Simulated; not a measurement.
# In2S3 (R-3c): converging the G0W0 gap

How do accuracy and time trade against each other in G0W0 on In2S3 (R-3c)?

Method: G0W0 on PBEsol, plane waves, PAW.

**1. Starting point**

It takes space group R-3c (No. 167, trigonal). Conventional cell: a = 6.561 Å, b = 6.561 Å, c = 17.570 Å, α = 90.00°, β = 90.00°, γ = 120.00°. Nearest to In lie 6 S at 2.55 to 2.69 Å. Nearest to S lie 4 In at 2.55 to 2.69 Å. Farther neighbours and most contacts between anions are not listed.

Geometry: measured cell, ions relaxed with PBEsol. The runs that relaxed it are not among those shown. The default PAW set here is soft_2. Its files were made with PBE.

**2. 180 empty bands, screening to 51 eV**

Now the one-shot GW correction: screening in the RPA, then the self-energy of the levels asked for.

Contents of input.yaml:

```yaml
crystal:
  lattice:
    - [3.2805, 1.8939975581, 5.8566666667]
    - [-3.2805, 1.8939975581, 5.8566666667]
    - [0.0, -3.7879951162, 5.8566666667]
  atoms:
    - { symbol: In, position: [0.3554877276, 0.3554877276, 0.3554877276] }
    - { symbol: In, position: [0.1445122724, 0.1445122724, 0.1445122724] }
    - { symbol: In, position: [0.6445122724, 0.6445122724, 0.6445122724] }
    - { symbol: In, position: [0.8554877276, 0.8554877276, 0.8554877276] }
    - { symbol: S, position: [0.5471086967, 0.9528913033, 0.25] }
    - { symbol: S, position: [0.25, 0.5471086967, 0.9528913033] }
    - { symbol: S, position: [0.9528913033, 0.25, 0.5471086967] }
    - { symbol: S, position: [0.4528913033, 0.0471086967, 0.75] }
    - { symbol: S, position: [0.75, 0.4528913033, 0.0471086967] }
    - { symbol: S, position: [0.0471086967, 0.75, 0.4528913033] }
kpoints:
  mp_grid: { grid: [4, 4, 4] }
hamiltonian:
  xc: pbesol
scf:
  occupations: { method: fixed }
gw:
  n_empty_bands: 180
  ecut_chi: 51
  qp_bands: [v3, c3]
  qp_kpoints: band_edges
  screening: { model: contour_deformation }
```

Started as:

```sh
$ dft run input.yaml --threads 3 --pin off --max-ram 92160MiB --backend cuda --events-out ev --progress --plain --runs-dir out --devices 1 --max-vram 13GiB
```

Numbers of over 12 decimals in the logs are rounded to 6 here.

Output:

```text
GPUs: using 1 of 1 available (devices: 1).
Engine: dft, x86_64-unknown-linux-gnu
Pseudopotentials: kind: paw
Pseudopotential: In, paw, valence charge 13, recommended cutoff 420 eV (normal), In.paw
Pseudopotential: S, paw, valence charge 6, recommended cutoff 420 eV (normal), S.paw
Functional definition: PBEsol
  exchange = pbesol_x
  correlation = pbesol_c
device memory: the entry about to start is reckoned to put 4.2 GiB on a device that reports 59.0 GiB free (of which the cap on the GPU budget leaves the run 13.0 GiB)
GPU FFT provider: cuFFT
GPU libraries: cuBLAS 13.8.2, cuFFT 12.4.0, cuSOLVER 12.3.4
Crystal: 10 atoms, lattice volume = 218.334 Å³
Basis set: ecut = 420 eV, 4243 PW (Γ)
Bands: 54, of which v1, the nominal top of the filled ones, is band 44 counted from 1 (43 counted from 0)
Symmetry: 12 space group operations
Space group: R-3c (ITA 167), of the structure as read, at distance tolerance 6.0e-5 Å
k-points: 13 of 64
Non-local potential: In, projectors of the file, l = 0: 2, l = 1: 2, l = 2: 2, l = 3: 2
Non-local potential: S, projectors of the file, l = 0: 2, l = 1: 2, l = 2: 2
PAW form: soft (Blöchl's): semilocal exchange-correlation on the pseudo side does not see the compensation charge
PAW frozen core: In, regenerated for the run's functional, and the local potential with it (the file was generated under x = pbe(κ = 0.804, μ = 0.219515), c = pbe(β = 0.066725))
PAW frozen core: S, regenerated for the run's functional, and the local potential with it (the file was generated under x = pbe(κ = 0.804, μ = 0.219515), c = pbe(β = 0.066725))
PAW one-centre angular grid: In, 590 points (default); XC on 64 Gauss nodes
PAW one-centre angular grid: S, 110 points (default); XC on 64 Gauss nodes
Initial density: superposition of atomic densities (neutral atoms: chi_scale 0, normalization atom), corrected by the library's trained network
Initial wavefunctions: pseudopotential atomic-orbital guess
GPU buffer pool allocated for 110592 grid points (all kernels)
GPU transforms: local potential and band sums: pruned to the plane-wave sphere, on 48×48×48
Functional: x = pbesol(κ = 0.804, μ = 0.123457), c = pbesol(β = 0.046)
SCF iter   1: F=—  HF=-27416.771491 eV  |F-HF|=—  |Δ(HF+E_count)|=         —  Δρ=5.51e-3  dr2=8.64e-2  ethr=1.77e-3  ⟨swp⟩=5.1  Hψ=2253  notcnv=0  defer=101
preconditioner: auto → Resta (q_TF=auto, 2.345 Å⁻¹)  ε∞=4.2  [insulator: Δε(μ)=0.499 eV  Ē_g=13.271 eV  n_scr=58 (ndim 8)  ℏωp=23.6 eV  f_vac=0.018  ε∞_Penn≈4.2]
SCF iter   2: F=—  HF=-27416.748175 eV  |F-HF|=—  |Δ(HF+E_count)|=   2.33e-2  Δρ=2.21e-3  dr2=1.28e-2  ethr=9.82e-5  ⟨swp⟩=2.9  Hψ=1144  notcnv=0  defer=104
SCF iter   3: F=—  HF=-27416.745039 eV  |F-HF|=—  |Δ(HF+E_count)|=   3.14e-3  Δρ=4.48e-4  dr2=3.20e-4  ethr=1.45e-5  ⟨swp⟩=3.1  Hψ=1235  notcnv=0  defer=104
SCF iter   4: F=—  HF=-27416.745153 eV  |F-HF|=—  |Δ(HF+E_count)|=   1.14e-4  Δρ=1.31e-4  dr2=4.18e-5  ethr=3.64e-7  ⟨swp⟩=2.9  Hψ=1265  notcnv=0  defer=104
SCF iter   5: F=—  HF=-27416.745155 eV  |F-HF|=—  |Δ(HF+E_count)|=   2.12e-6  Δρ=3.16e-5  dr2=2.90e-6  ethr=4.75e-8  ⟨swp⟩=2.4  Hψ=1098  notcnv=0  defer=74
SCF iter   6: F=—  HF=-27416.745158 eV  |F-HF|=—  |Δ(HF+E_count)|=   2.42e-6  Δρ=7.05e-6  dr2=1.07e-7  ethr=3.30e-9  ⟨swp⟩=2.0  Hψ=1124  notcnv=0  defer=75
SCF iter   7: F=-27416.745158 eV  HF=-27416.745158 eV  |F-HF|=5.16e-9  |Δ(HF+E_count)|=   1.06e-7  Δρ=1.34e-6  dr2=5.91e-9  ethr=1.14e-10  ⟨swp⟩=11.3  Hψ=2800  notcnv=0
SCF 1 converged in 7 iterations: F = -27416.745158 eV  dr2 = 5.91e-9
  greatest PAW one-centre occupation: 0.985 electrons in one spin orbital (limit 2), on the In atom at site 2 (counted from 0), in its partial waves of l = 2
device memory: the entry about to start is reckoned to put 5.3 GiB (of the 5.4 GiB reckoned in all, the device holds 0.1 GiB already) on a device that reports 69.2 GiB free (of which the cap on the GPU budget leaves the run 12.9 GiB)
NSCF: frozen V_eff on 13 k-points
the band table was solved once the SCF had ended and its energy, with any forces and stress, was formed, with the checks that follow a solve (2782 applications of the Hamiltonian). They found nothing against the state; the energy, forces and stress were not computed again (output.eigenvalues in the input reference)
device memory: the entry about to start is reckoned to put 4.4 GiB on a device that reports 68.6 GiB free (of which the cap on the GPU budget leaves the run 13.0 GiB)
NSCF: frozen V_eff on 13 k-points
G₀W₀ screening: q 1/13
[... further progress lines ...]
device memory: the entry about to start is reckoned to put 1.3 GiB on a device that reports 68.3 GiB free (of which the cap on the GPU budget leaves the run 13.0 GiB)
NSCF: frozen V_eff on 1 k-points
device memory: the entry about to start is reckoned to put 1.3 GiB on a device that reports 68.3 GiB free (of which the cap on the GPU budget leaves the run 13.0 GiB)
NSCF: frozen V_eff on 1 k-points
device memory: the entry about to start is reckoned to put 1.3 GiB on a device that reports 68.8 GiB free (of which the cap on the GPU budget leaves the run 13.0 GiB)
NSCF: frozen V_eff on 1 k-points
SCF converged after 7 iterations
Free energy (F): -27416.745158 eV
Harris-Foulkes:  -27416.745158 eV  (|F-HF|=5.16e-9)
Internal energy: -27416.745158 eV  (E = F + TS)
E sigma→0 (E₀):  -27416.745158 eV
Fermi energy:    6.947894 eV
--- Per-component energies (eV) ---
  E_band       = -158.179802
  E_kinetic    = 1617.358943
  E_local      = -5750.852522  (includes V_loc(G=0)·N_el)
  E_nonlocal   = 1653.487960
  E_hartree    = 2250.905054
  E_xc         = -1427.292832
  E_vxc        = -920.301935  (∫ρ·V_xc dr)
  E_paw        = -19853.650719  (= ΣΔE_a)
  E_vpaw       = -1259.681767  (= ΣTr[D̂ρ^β])
  E_aug_tail   = 0.000113  (compensation charges beyond the density's cutoff)
  E_ewald      = -5908.016460
  E_core_change = 1.315306  (= ΣΔE_core)
  E_smearing   = -0.000000  (= −TS)
  E_closure    = 0.000000  (closes the sum)
  Σ components = -27416.745158   (vs F -27416.745158, Δ=0.00e0)
--- Band table (eV; the first three rows and the last of 13) ---
  k-point 0: bands = [... 40 lower, 6.7340, 6.7340, 6.7829, 6.7829, 7.5091, 9.4150, 9.8498, 11.9439, ... 6 higher]
  k-point 1: bands = [... 40 lower, 6.3491, 6.3550, 6.8106, 6.9479, 9.0315, 9.3316, 10.1870, 10.9872, ... 6 higher]
  k-point 2: bands = [... 40 lower, 6.0271, 6.0271, 6.8279, 6.8279, 9.2685, 9.2685, 10.1824, 10.1824, ... 6 higher]
  k-point 12: bands = [... 40 lower, 6.7175, 6.7175, 6.7175, 6.7175, 9.1865, 9.1865, 10.4578, 10.4578, ... 6 higher]
--- G₀W₀: contour deformation, 7 samples at zero and on the imaginary axis and 2 off it, 64 q-points, 180 empty bands' worth ---
  eigenvalues of the whole cell's RPA ε∞ on this k-mesh (on a slab, of 1 + 4πα/V) = 10.3628, 11.3573, 11.3573; static W/v taken at q = 0 is 0.090623
  bands read: the sum over 224 bands ends inside a degenerate multiplet in 1 slot, whose members it reads at an even weight; the widest, k=7: bands 224 to 225 (counted from 1) at 1/2 each
  gw.qp_kpoints: band_edges: 13 of 13 stored k-points solved, in 1 pass; an edge of the gap read off the rows below is read off those points alone
  `?` marks the rows in doubt; gw_qp.tsv's column doubts and the gw_qp event give each row's grounds
    ik  band        ε_KS         Σx   Σc(E_QP)       V_xc       Z   E_QP_lin       E_QP  E_QP is
     0    42      6.7340   -18.8862     2.4846   -16.3704  0.7398     6.7027     6.7028  root
     0    43      6.7829   -18.1708     2.5466   -15.5919  0.7343     6.7505     6.7505  root
     0    44      6.7829   -18.1708     2.5466   -15.5919  0.7343     6.7505     6.7505  root
     0    45      7.5091   -12.3748    -2.9099   -16.1596  0.7843     8.3568     8.3840  root
     0    46      9.4150   -11.2758    -3.0690   -15.1305  0.7539    10.1812    10.2007  root
     0    47      9.8498    -8.8405    -3.6940   -13.2120  0.7741    10.5869    10.5273  root ?
     1    42      6.3550   -18.4821     2.4659   -15.9872  0.7374     6.3260     6.3260  root
     1    43      6.8106   -18.2296     2.5411   -15.6516  0.7344     6.7737     6.7737  root
     1    44      6.9479   -18.4617     2.5297   -15.8981  0.7351     6.9139     6.9140  root
     1    45      9.0315   -12.4656    -2.9168   -16.2359  0.7692     9.8607     9.8849  root
     1    46      9.3316   -11.2796    -3.0264   -15.0877  0.7566    10.0934    10.1134  root
     1    47     10.1870   -10.2247    -3.6293   -14.7148  0.7606    11.0296    11.0477  root
     2    42      6.0271   -17.9105     2.7262   -15.1094  0.7248     5.9520     5.9522  root
     2    43      6.8279   -18.4037     2.5192   -15.8470  0.7355     6.7903     6.7903  root
     2    44      6.8279   -18.4037     2.5192   -15.8470  0.7355     6.7903     6.7903  root
     2    45      9.2685   -10.5928    -3.1889   -14.5724  0.7668    10.0376    10.0591  root
     2    46      9.2685   -10.5928    -3.1889   -14.5724  0.7668    10.0376    10.0591  root
     2    47     10.1824   -11.0594    -3.6401   -15.6217  0.7593    11.0876    11.1046  root
     3    42      6.4849   -18.4792     2.5406   -15.8909  0.7357     6.4372     6.4373  root
     3    43      6.6945   -18.0786     2.5853   -15.4461  0.7327     6.6472     6.6473  root
     3    44      6.8062   -18.7174     2.4583   -16.2458  0.7395     6.7930     6.7930  root
     3    45      9.2093   -11.9879    -2.9368   -15.7444  0.7609    10.0060    10.0289  root
     3    46      9.4577   -11.7208    -3.0974   -15.6449  0.7630    10.2618    10.2843  root
     3    47     10.3197   -10.2637    -3.6838   -14.8164  0.7572    11.1718    11.1887  root
     4    42      6.5126   -18.3223     2.5577   -15.7142  0.7331     6.4621     6.4622  root
[...]
5    45      9.1078   -11.0122    -3.0098   -14.7883  0.7635     9.8560     9.8741  root ?
[...]
7    46      9.2436   -10.0233    -3.3357   -14.0308  0.7713     9.9696     9.9154  root ?
[...]
9    45      9.0743   -10.5120    -3.1078   -14.3775  0.7679     9.8171     9.8319  root ?
[...]
11    46      9.6030   -10.8587    -3.3329   -15.0369  0.7641    10.4268    10.4484  root
    11    47     10.0867   -10.2954    -3.6043   -14.7604  0.7636    10.9280    10.9474  root
    12    42      6.7175   -18.5010     2.5666   -15.8960  0.7353     6.6791     6.6791  root
    12    43      6.7175   -18.5010     2.5666   -15.8960  0.7353     6.6791     6.6791  root
    12    44      6.7175   -18.5010     2.5666   -15.8960  0.7353     6.6791     6.6791  root
    12    45      9.1865   -10.5769    -3.2554   -14.6475  0.7680     9.9791    10.0016  root
    12    46      9.1865   -10.5769    -3.2554   -14.6475  0.7680     9.9791    10.0016  root
    12    47     10.4578    -9.4283    -3.7264   -13.9416  0.7722    11.2267    11.2447  root
```

Wall time 31 s (1 × NVIDIA H100 80GB HBM3 (shared by 6 runs) with 3 threads of AMD EPYC 7R13 (Zen 3), shared host); peak memory 1.4 GiB.

Reading the cycles: dr2 is the Hartree energy of the density residual (eV), the measure of convergence; HF is the Harris–Foulkes estimate of the energy, which meets the free energy F at convergence.

This step gave:

```
bands summed                                 : 224
RPA ε∞ on this mesh (eigenvalues)            : 10.36, 11.36, 11.36
plane waves in the screening matrix          : 175
q-points in the mesh                         : 64
G0W0 gap on the mesh                         : 1.469 eV
k of the valence top                         : 0, 0.25, -0.25
k of the conduction bottom                   : 0, 0, 0
starting gap on the mesh                     : 0.5612 eV
Z at the valence top                         : 0.7368
Z at the conduction bottom                   : 0.7843
least direct G0W0 gap on the computed points : 1.633 eV
```

The gap on the mesh goes from 0.56 eV to 1.47 eV, a correction of +0.91 eV. Between the two edge states, bare exchange in place of the xc potential would open the gap by 6.31 eV, and correlation takes back 5.41 eV.

**3. 510 empty bands, screening to 102 eV**

Another rung: the empty bands reach about as high as the screening cutoff, so the two stay in balance.

Edit input.yaml of step 2 so:

```diff
@@ -23,4 +23,4 @@
 gw:
-  n_empty_bands: 180
-  ecut_chi: 51
+  n_empty_bands: 510
+  ecut_chi: 102
   qp_bands: [v3, c3]
```

Output:

```text
GPUs: using 1 of 1 available (devices: 1).
[...]
GPU FFT provider: cuFFT
GPU libraries: cuBLAS 13.8.2, cuFFT 12.4.0, cuSOLVER 12.3.4
Crystal: 10 atoms, lattice volume = 218.334 Å³
Basis set: ecut = 420 eV, 4243 PW (Γ)
Bands: 54, of which v1, the nominal top of the filled ones, is band 44 counted from 1 (43 counted from 0)
Symmetry: 12 space group operations
[...]
k-points: 13 of 64
[...]
GPU buffer pool allocated for 110592 grid points (all kernels)
[...]
SCF iter   1: F=—  HF=-27416.771491 eV  |F-HF|=—  |Δ(HF+E_count)|=         —  Δρ=5.51e-3  dr2=8.64e-2  ethr=1.77e-3  ⟨swp⟩=5.1  Hψ=2253  notcnv=0  defer=101
[...]
SCF iter   7: F=-27416.745158 eV  HF=-27416.745158 eV  |F-HF|=5.16e-9  |Δ(HF+E_count)|=   1.06e-7  Δρ=1.34e-6  dr2=5.91e-9  ethr=1.14e-10  ⟨swp⟩=11.3  Hψ=2800  notcnv=0
SCF 1 converged in 7 iterations: F = -27416.745158 eV  dr2 = 5.91e-9
[...]
NSCF: frozen V_eff on 13 k-points
[...]
G₀W₀ screening: q 1/13
[... further progress lines ...]
[...]
SCF converged after 7 iterations
Free energy (F): -27416.745158 eV
[...]
Internal energy: -27416.745158 eV  (E = F + TS)
E sigma→0 (E₀):  -27416.745158 eV
Fermi energy:    6.947894 eV
[...]
--- Band table (eV; the first three rows and the last of 13) ---
  k-point 0: bands = [... 40 lower, 6.7340, 6.7340, 6.7829, 6.7829, 7.5091, 9.4150, 9.8498, 11.9439, ... 6 higher]
  k-point 1: bands = [... 40 lower, 6.3491, 6.3550, 6.8106, 6.9479, 9.0315, 9.3316, 10.1870, 10.9872, ... 6 higher]
  k-point 2: bands = [... 40 lower, 6.0271, 6.0271, 6.8279, 6.8279, 9.2685, 9.2685, 10.1824, 10.1824, ... 6 higher]
  k-point 12: bands = [... 40 lower, 6.7175, 6.7175, 6.7175, 6.7175, 9.1865, 9.1865, 10.4578, 10.4578, ... 6 higher]
[...]
0    42      6.7340   -18.8862     2.1302   -16.3704  0.7327     6.3417     6.3484  root
     0    43      6.7829   -18.1708     2.1973   -15.5919  0.7270     6.3945     6.4012  root
     0    44      6.7829   -18.1708     2.1973   -15.5919  0.7270     6.3945     6.4012  root
     0    45      7.5091   -12.3748    -3.3879   -16.1596  0.7788     7.9119     7.9061  root
     0    46      9.4150   -11.2758    -3.5049   -15.1305  0.7479     9.7696     9.7647  root
     0    47      9.8498    -8.8405    -3.9879   -13.2120  0.7702    10.2397    10.2335  root
     1    42      6.3550   -18.4821     2.1198   -15.9872  0.7308     5.9735     5.9799  root
     1    43      6.8106   -18.2296     2.1928   -15.6516  0.7272     6.4185     6.4254  root
[...]
12    44      6.7175   -18.5010     2.2151   -15.8960  0.7282     6.3205     6.3276  root
    12    45      9.1865   -10.5769    -3.6888   -14.6475  0.7632     9.5742     9.5683  root
    12    46      9.1865   -10.5769    -3.6888   -14.6475  0.7632     9.5742     9.5683  root
    12    47     10.4578    -9.4283    -4.1288   -13.9416  0.7683    10.8492    10.8423  root
```

Elapsed: 48 s, on 1 × NVIDIA H100 80GB HBM3 (shared by 6 runs) with 3 threads; peak memory 2.4 GiB; 78 s of CPU time.

This step gave:

```
bands summed                                 : 554
RPA ε∞ on this mesh (eigenvalues)            : 10.23, 11.22, 11.22
plane waves in the screening matrix          : 519
q-points in the mesh                         : 64
G0W0 gap on the mesh                         : 1.344 eV
k of the valence top                         : 0, 0, 0.25
k of the conduction bottom                   : 0, 0, 0
starting gap on the mesh                     : 0.5612 eV
Z at the valence top                         : 0.7277
Z at the conduction bottom                   : 0.7788
least direct G0W0 gap on the computed points : 1.505 eV
```

Against the run with 4×4×4 mesh, 180 empty bands, screening to 51 eV, the gap moves by −0.12 eV.

**4. 1098 empty bands, screening to 170 eV**

Edit input.yaml of step 3 so:

```diff
@@ -23,4 +23,4 @@
 gw:
-  n_empty_bands: 510
-  ecut_chi: 102
+  n_empty_bands: 1098
+  ecut_chi: 170.0
   qp_bands: [v3, c3]
```

Output:

```text
GPUs: using 1 of 1 available (devices: 1).
[...]
GPU FFT provider: cuFFT
GPU libraries: cuBLAS 13.8.2, cuFFT 12.4.0, cuSOLVER 12.3.4
Crystal: 10 atoms, lattice volume = 218.334 Å³
Basis set: ecut = 420 eV, 4243 PW (Γ)
Bands: 54, of which v1, the nominal top of the filled ones, is band 44 counted from 1 (43 counted from 0)
Symmetry: 12 space group operations
[...]
k-points: 13 of 64
[...]
1    43      6.8106   -18.2296     2.0032   -15.6516  0.7254     6.2123     6.2359  root
[...]
12    44      6.7175   -18.5010     2.0229   -15.8960  0.7265     6.1106     6.1354  root
    12    45      9.1865   -10.5769    -3.8880   -14.6475  0.7620     9.3700     9.3690  root
    12    46      9.1865   -10.5769    -3.8880   -14.6475  0.7620     9.3700     9.3690  root
    12    47     10.4578    -9.4283    -4.3111   -13.9416  0.7669    10.6615    10.6600  root
[key lines of the parts left out:]
SCF converged after 7 iterations
Free energy (F): -27416.745158 eV
Fermi energy:    6.947894 eV
```

It took 3.3 min on 1 × NVIDIA H100 80GB HBM3 (shared by 6 runs) with 3 threads; peak memory 5.4 GiB; 5.7 min of CPU time.

This step gave:

| Quantity | Value |
| --- | --- |
| bands summed | 1142 |
| RPA ε∞ on this mesh (eigenvalues) | 10.22, 11.21, 11.21 |
| plane waves in the screening matrix | 1087 |
| G0W0 gap on the mesh | 1.295 eV |
| k of the valence top | 0, 0, 0.25 |
| k of the conduction bottom | 0, 0, 0 |
| starting gap on the mesh | 0.5612 eV |
| least direct G0W0 gap on the computed points | 1.452 eV |

Against the run with 4×4×4 mesh, 510 empty bands, screening to 102 eV, the gap moves by −0.05 eV.

[end of part 1 of 2]

[Paths, hosts, dates, memory and timing lines, banners, echoed tables and standing remarks are left out of the program output.]

[Logs are printed without paths, hosts, clocks, repeated set-up lines and the standing remarks that a program may print on its own settings, such as how far it seeks lower states.]

[Runs of the session that timed out or met a known fault of the program may be left out.]

[Cells called generated may have been cut or substituted from an entry of the Crystallography Open Database or the Materials Project.]

[Hosts, paths, dates, database ids (printed as entryN), source tags and the programs' standing remarks are cut or masked in the printed files.]
